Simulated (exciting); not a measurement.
Consider LuCuS2, space group P3m1.

```xyz
4
Lattice="3.8300 0.0000 0.0000 -1.9150 3.3168 0.0000 0.0000 0.0000 6.0658" Properties=species:S:1:pos:R:3 pbc="T T T"
Lu    0.0000    2.2112    0.0174
Cu    1.9150    1.1056    2.4122
S     0.0000    0.0000    1.6319
S     1.9150    1.1056    4.6915
```

Absorber: atom 2, with 1 S at 2.28 Å and 3 S at 2.34 Å (distorted tetrahedral, site symmetry 3m). Method: exciting, all-electron LAPW+lo, LDA, exchange and screened direct term (singlet BSE), 4×4×2 shifted k points, 33 conduction bands, |G+q| up to 3 bohr⁻¹ (2 in the exchange term), full RPA screening with nempty = 59, Lorentzian half width 0.45 eV.

**Question.** Predict the Cu L₃ near-edge structure at this level.

Bound core exciton? Undecided on this mesh: the first bright state (over 5 % of the brightest) lies at -0.39 eV from the Kohn–Sham onset and at -0.45 eV from the lowest bare transition of its own mesh. Maxima (height): -0.2 eV (1.00), 3.4 eV (0.56), 5.8 eV (0.54), 8.0 eV (0.44), 11.0 eV (0.41), 17.4 eV (0.39) and 19.1 eV (0.40); 1 lower ones aren't listed.

Energy from the Kohn–Sham onset, core level to the lowest empty state found on the meshes used; Im ε in relative units:

| E (eV) | Im ε |
| --- | --- |
| -4.5 | 0.02 |
| -4.0 | 0.03 |
| -3.5 | 0.04 |
| -3.0 | 0.05 |
| -2.5 | 0.06 |
| -2.0 | 0.09 |
| -1.5 | 0.15 |
| -1.0 | 0.30 |
| -0.5 | 0.77 |
| 0.0 | 0.94 |
| 0.5 | 0.72 |
| 1.0 | 0.64 |
| 1.5 | 0.65 |
| 2.0 | 0.56 |
| 2.5 | 0.53 |
| 3.0 | 0.54 |
| 3.5 | 0.56 |
| 4.0 | 0.50 |
| 4.5 | 0.45 |
| 5.0 | 0.51 |
| 5.5 | 0.53 |
| 6.0 | 0.52 |
| 6.5 | 0.47 |
| 7.0 | 0.44 |
| 7.5 | 0.42 |
| 8.0 | 0.44 |
| 8.5 | 0.39 |
| 9.0 | 0.36 |
| 9.5 | 0.33 |
| 10.0 | 0.35 |
| 10.5 | 0.37 |
| 11.0 | 0.41 |
| 11.5 | 0.37 |
| 12.0 | 0.31 |
| 12.5 | 0.28 |
| 13.0 | 0.33 |
| 13.5 | 0.35 |
| 14.0 | 0.37 |
| 14.5 | 0.37 |
| 15.0 | 0.37 |
| 15.5 | 0.33 |
| 16.0 | 0.35 |
| 16.5 | 0.35 |
| 17.0 | 0.37 |
| 17.5 | 0.39 |
| 18.0 | 0.35 |
| 18.5 | 0.38 |
| 19.0 | 0.40 |
| 19.5 | 0.37 |
| 20.0 | 0.32 |

Binding energies aren't converged on 32 k points, and fine structure above the first lines is partly noise of the mesh. Exchange and the short-range direct term aren't converged in the kernel cutoff. The zero comes from the unshifted 5×5×2 ground-state mesh; it is exact only where the band minimum lies on that mesh. The conduction states carry no spin here, so the exchange coupling to the spinor core hole is only partly held. This core level is treated alone, with no coupling to its spin–orbit partner. The Kohn–Sham onset, 908 eV, is no photon energy (tabulated edge of the element: 932.7 eV): the scale needs a rigid shift. Bands and screening come from semilocal DFT, whose small gap overscreens. Vibrations and energy-dependent lifetimes are left out. The structure is a Materials Project entry, computed there, and may be a hypothetical form.

Wall times in the study that this comes from, which may hold more runs than are used here (exciting, LDA, LAPW, LuCuS2, 4 atoms), all on 2 MPI ranks of Intel Xeon Platinum 8488C (Sapphire Rapids), shared host:

| run | k-mesh | empty bands | runs | wall time |
| --- | --- | --- | --- | --- |
| SCF | 5×5×2 | – | 2 | 52 to 58 s each |
| core-level BSE | 4×4×2 | 33 | 1 | 18 min |

Each time is that of one step. Some steps read the files of earlier runs, which need not all be listed here.

[Banner, clock and machine lines of the logs are left out without a mark of their own.]

[Logs are printed without paths, hosts, clocks, repeated set-up lines and the standing remarks that a program may print on its own settings, such as how far it seeks lower states.]

[Hosts, paths, dates, database ids (printed as entryN), source tags and the programs' standing remarks are cut or masked in the printed files.]
